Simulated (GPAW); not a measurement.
# Optical response of Sb2Au, part 2 of 2

Aim: the dielectric function of Sb2Au, and the optical constants that follow from it.

GPAW 26.7.0; DFT, revPBE, plane-wave PAW (GPAW data sets), scalar-relativistic, RPA, optical limit.

So far. Step 2 (Ground state): There are states at the Fermi level within the smearing, so the occupations stay smeared and the carriers get a Drude term.

### 4. Dielectric function, RPA

Transitions between filled and empty bands, summed over the zone, give the optical response, so mesh, band count and broadening shape it.

The induced potential is part of this response.

This step: DFT, revPBE, plane-wave PAW (GPAW data sets), scalar-relativistic, RPA, optical limit (GPAW 26.7.0).

File df.py:

```python
from gpaw.response.df import DielectricFunction

df = DielectricFunction('full.gpw', frequencies={'type': 'nonlinear', 'domega0': 0.03, 'omega2': 8},
                        ecut=30,
                        eta=0.1,
                        nbands=40,
                        rate=0.1,
                        txt='df.txt')
for direction in ['x']:
    df.get_dielectric_function(xc='RPA', direction=direction, filename=f'df_{direction}.csv')
```

Command:

```
$ OMP_NUM_THREADS=1 python df.py
```

Numbers of over 12 decimals in the logs are rounded to 6 here.

Output:

```text
Using integrator: PointIntegrator
NonLinearFrequencyDescriptor(from 0.000 to 50.622 eV, 467 points)
Nonperiodic BCs:  [False False False]
Using integrator: PointIntegrator
NonLinearFrequencyDescriptor(from 0.000 to 50.622 eV, 467 points)
Nonperiodic BCs:  [False False False]
Using integrator: PointIntegrator

Calculating chi0 body with:
    Ground state adapter containing:
    Number of spins: 1
    Number of kpoints: 1728
    Number of irreducible kpoints: 72
    Number of completely occupied states: 17
    Number of partially occupied states: 23

    Linear response parametrization:
    q_c: [0.0, 0.0, 0.0]
    Number of frequency points: 467
    Planewave cutoff: 30.0
    Number of bands: 40
    Number of planewaves: 27
    Broadening (eta): 0.1

Integrating chi0 body.

Symmetries of q_c:
    Direct symmetries (Uq -> q): 48
    Indirect symmetries (TUq -> q): 0
In total 48 allowed symmetries.

72 groups of equivalent kpoints. 95.833333% reduction.

Integral kind: spectral function

Calculating chi0 optical extensions with:
    Ground state adapter containing:
    Number of spins: 1
    Number of kpoints: 1728
    Number of irreducible kpoints: 72
    Number of completely occupied states: 17
    Number of partially occupied states: 23

    Linear response parametrization:
    Number of frequency points: 467
    Planewave cutoff: 30.0
    Number of bands: 40
    Number of planewaves: 27
    Broadening (eta): 0.1
Integrating chi0 head and wings.

Symmetries of q_c:
    Direct symmetries (Uq -> q): 48
    Indirect symmetries (TUq -> q): 0
In total 48 allowed symmetries.

72 groups of equivalent kpoints. 95.833333% reduction.

Integral kind: spectral function wings

Calculating drude chi0 with:
    Number of frequency points:467
    Plasma frequency decay rate: 0.1 eV

    Ground state adapter containing:
    Number of spins: 1
    Number of kpoints: 1728
    Number of irreducible kpoints: 72
    Number of completely occupied states: 17
    Number of partially occupied states: 23

Symmetries of q_c:
    Direct symmetries (Uq -> q): 48
    Indirect symmetries (TUq -> q): 0
In total 48 allowed symmetries.

72 groups of equivalent kpoints. 95.833333% reduction.

Integral kind: intraband
Plasma frequency:
[[8.85+0.j 0.  +0.j 0.  +0.j]
 [0.  +0.j 8.85+0.j 0.  -0.j]
 [0.  +0.j 0.  -0.j 8.85+0.j]]
```

Run time: 24 s. Hardware: 1 thread of Arm Neoverse V2, shared host; peak memory 0.28 GiB.

Some rows of df_x.csv (energy; Re and Im without local fields; Re and Im with them):

```text
0.000000, 8458.258862, 0.000000, 8457.153043, 0.000000
0.460735, -324.816409, 192.464814, -326.183528, 192.210710
0.943989, -63.789709, 46.249575, -65.728608, 45.927913
1.451455, -31.629646, 34.561747, -32.964651, 33.666935
1.984998, -16.732315, 29.164643, -17.464102, 27.589847
2.546682, -20.013422, 14.992993, -21.110960, 14.373613
3.138794, -8.094167, 12.751767, -8.805293, 10.690270
3.763875, -6.076012, 15.961878, -5.287951, 12.910428
4.424758, -10.063106, 8.251565, -8.895452, 8.129936
5.124608, -6.918406, 7.373667, -5.742899, 7.079914
5.866977, -6.076083, 4.130794, -5.723669, 4.323313
6.655862, -4.569048, 2.829187, -4.576597, 2.838844
7.495775, -3.675534, 2.595770, -3.614758, 2.495631
8.391833, -2.726216, 1.883193, -2.590693, 1.737928
9.349861, -2.205465, 1.208699, -2.116637, 1.150168
10.376517, -1.366496, 1.028392, -1.281796, 0.898980
11.479449, -1.014680, 1.010370, -0.879206, 0.855489
12.667487, -0.775087, 0.942321, -0.619950, 0.852448
13.950874, -0.588926, 0.712932, -0.395042, 0.656611
15.341572, -0.376610, 0.501528, -0.373208, 0.594408
16.853625, -0.214782, 0.455848, -0.142569, 0.427011
```

Sum at mesh points, not converged in k. Im ε, E ∥ x against photon energy; read off at these points:

photon energy (eV), Im ε, E ∥ x and a bar:
```
     0.50        155 ##############################
     1.00         45 #########
     1.14         50 ##########
     1.50         34 ######
     2.00         28 #####
     2.50         17 ###
     3.00         11 ##
     3.50         12 ##
     4.00         15 ###
     4.50          8 #
     5.00          6 #
     5.50          5 #
     6.00          4 #
     6.50          3 
     7.00          3 
     7.50          2 
     8.00          2 
     8.50          2 
     9.00          1 
     9.50          1 
    10.00          1 
    10.50          1 
    11.00          1 
    11.50          1 
    12.00          1 
    12.50          1 
    13.00          1 
    13.50          1 
    14.00          1 
    14.50          1 
    15.00          1 
    15.50          1 
    16.00          1 
    16.50          0
```

Values under 1 per cm are given as 1; sum at mesh points, not converged in k. Absorption coefficient, E ∥ x against photon energy:

photon energy (eV), log10 absorption coefficient, E ∥ x (1/cm) and a bar from the least value:
```
    0.492        5.9 #####
    1.010        5.9 
    1.486        6.0 #######
    1.985        6.0 ###########
    2.508        6.1 ####################
    3.018        6.0 ############
    3.510        6.0 #############
    3.980        6.2 ###########################
    4.516        6.2 ###########################
    4.981        6.1 ######################
    5.515        6.2 ############################
    6.021        6.2 ############################
    6.494        6.2 ##############################
    6.985        6.2 ##########################
    7.496        6.2 #############################
    8.026        6.2 ############################
    8.516        6.2 ###########################
    9.023        6.2 ###########################
    9.483        6.1 ##########################
   10.026        6.1 ######################
   10.519        6.1 ####################
   11.029        6.1 ###################
   11.479        6.1 ##################
   12.023        6.1 ################
   12.504        6.1 #################
   13.000        6.1 ################
   13.512        6.1 #################
   14.040        6.0 #############
   14.493        6.0 ##############
   14.960        6.1 #################
   15.536        6.0 ##############
   16.031        6.0 ###########
   16.541        6.0 ##########
```

Sum at mesh points, not converged in k. Loss function −Im 1/ε at q → 0, E ∥ x against energy loss; read off at these points:

energy loss (eV), loss function −Im 1/ε at q → 0, E ∥ x and a bar:
```
     0.50       0.00 
     1.00       0.01 
     1.50       0.02 
     2.00       0.03 
     2.50       0.02 
     3.00       0.06 #
     3.50       0.07 #
     4.00       0.05 #
     4.50       0.06 #
     5.00       0.09 ##
     5.50       0.08 #
     6.00       0.10 ##
     6.50       0.08 #
     7.00       0.13 ##
     7.50       0.13 ##
     8.00       0.15 ##
     8.50       0.19 ###
     9.00       0.19 ###
     9.50       0.21 ####
    10.00       0.27 ####
    10.50       0.40 #######
    11.00       0.48 ########
    11.50       0.57 #########
    12.00       0.69 ###########
    12.50       0.76 #############
    13.00       0.85 ##############
    13.50       0.89 ###############
    14.00       1.14 ###################
    14.22       1.23 ####################
    14.50       1.17 ###################
    15.00       1.12 ##################
    15.50       1.33 ######################
    16.00       1.65 ###########################
    16.50       1.81 ##############################
```

Sum at mesh points, not converged in k. Im ε, E ∥ x against photon energy; read off at these points:

```csv
photon energy (eV),without local fields,with local fields
0.50,156,155
1.00,45.1,44.5
1.14,51.5,50.4
1.50,34.8,33.8
2.00,29.1,27.6
2.50,17.3,16.8
3.00,12.8,10.8
3.50,14.3,11.6
3.89,17.5,14.5
4.00,16.0,14.8
4.50,7.59,7.55
5.00,6.89,6.31
5.50,4.90,5.17
6.00,4.13,4.29
6.50,2.85,3.01
7.00,2.67,2.58
7.50,2.59,2.49
8.00,2.09,1.96
8.50,1.91,1.77
9.00,1.52,1.47
9.50,1.17,1.11
10.00,0.971,0.849
10.50,1.10,0.962
11.00,0.980,0.879
11.50,1.00,0.856
12.00,0.871,0.773
12.50,0.998,0.889
13.00,0.899,0.792
13.50,0.831,0.774
14.00,0.725,0.657
14.50,0.647,0.761
15.00,0.522,0.672
15.50,0.498,0.549
16.00,0.526,0.523
16.50,0.498,0.477
```

The reflectivity at normal incidence, E ∥ x has structure finer than the step of the table below, so its rows give means over 0.5 eV, whole bins alone (the curve runs from 0.305 to 17.0 eV). Peaks (eV: height): 2.59: 80.4, 4.20: 70.1, 6.49: 69.2, 15.44: 35.5.

Sum at mesh points, not converged in k. Table of reflectivity at normal incidence, E ∥ x by photon energy; means over each step:

photon energy (eV), reflectivity at normal incidence, E ∥ x (%) and a bar from the least value:
```
      1.0       85.5 ##############################
      1.5       80.0 ###########################
      2.0       73.5 ########################
      2.5       77.4 ##########################
      3.0       67.3 ####################
      3.5       56.8 ###############
      4.0       63.5 ##################
      4.5       68.4 #####################
      5.0       61.2 #################
      5.5       63.9 ###################
      6.0       63.9 ###################
      6.5       66.9 ####################
      7.0       63.1 ##################
      7.5       62.0 ##################
      8.0       62.7 ##################
      8.5       59.8 #################
      9.0       61.6 ##################
      9.5       62.8 ##################
     10.0       61.0 #################
     10.5       53.3 #############
     11.0       49.4 ###########
     11.5       45.5 #########
     12.0       42.8 ########
     12.5       36.7 ####
     13.0       36.7 ####
     13.5       36.1 ####
     14.0       33.4 ###
     14.5       28.1 
     15.0       33.2 ###
     15.5       35.0 ####
     16.0       30.8 #
     16.5       30.5 #
```

Optical constants at common wavelengths, from n + ik = √ε:

```csv
wavelength (nm),n,k,R (%),1/α
1550,2.97,10.316,90.3,12 nm
1064,3.43,7.326,81.3,12 nm
633,2.73,4.949,71.6,10 nm
532,2.20,4.929,74.5,8.6 nm
365,1.83,2.943,56.1,9.9 nm
248,1.22,2.589,58.1,7.6 nm
193,0.71,2.436,68.0,6.3 nm
```

A polished face would reflect 75 % of daylight and look light grey (CIE x = 0.308, y = 0.329 under D65).

### 5. What came out

At this level (revPBE, RPA) Sb2Au is a metal. The mesh is too coarse to trust the carriers' weight, the reflectivity or the colour to better than tens of per cent. A polished face would reflect 75 % of daylight and look light grey (CIE x = 0.308, y = 0.329 under D65). The carriers' damping of 0.1 eV is typed, not computed; it shapes the response at the lowest energies. Spin-orbit coupling is left out although heavy atoms are present. The curves end at 17 eV, about where the summed bands run out. In this version of GPAW the matrix elements of the optical limit are incomplete, which can lower ε − 1 by up to a tenth where first-row anions or d states rule, and shift it by more in d metals. GPAW's carrier term has the form −ωp²/(ω + i·rate)², which damps like twice the rate and fails at low energy, so the curves leave the lowest energies out. The sum runs over mesh points 0.14 Å⁻¹ apart with no interpolation, so peaks are partly noise of the mesh, and the Drude plasma energy, a sum over the Fermi surface, isn't converged.

[Machine, clock and banner lines and Python warnings are left out of the logs.]

[Logs are printed without paths, hosts, clocks, repeated set-up lines and the standing remarks that a program may print on its own settings, such as how far it seeks lower states.]

[Hosts, paths, dates, database ids (printed as entryN), source tags and the programs' standing remarks are cut or masked in the printed files.]
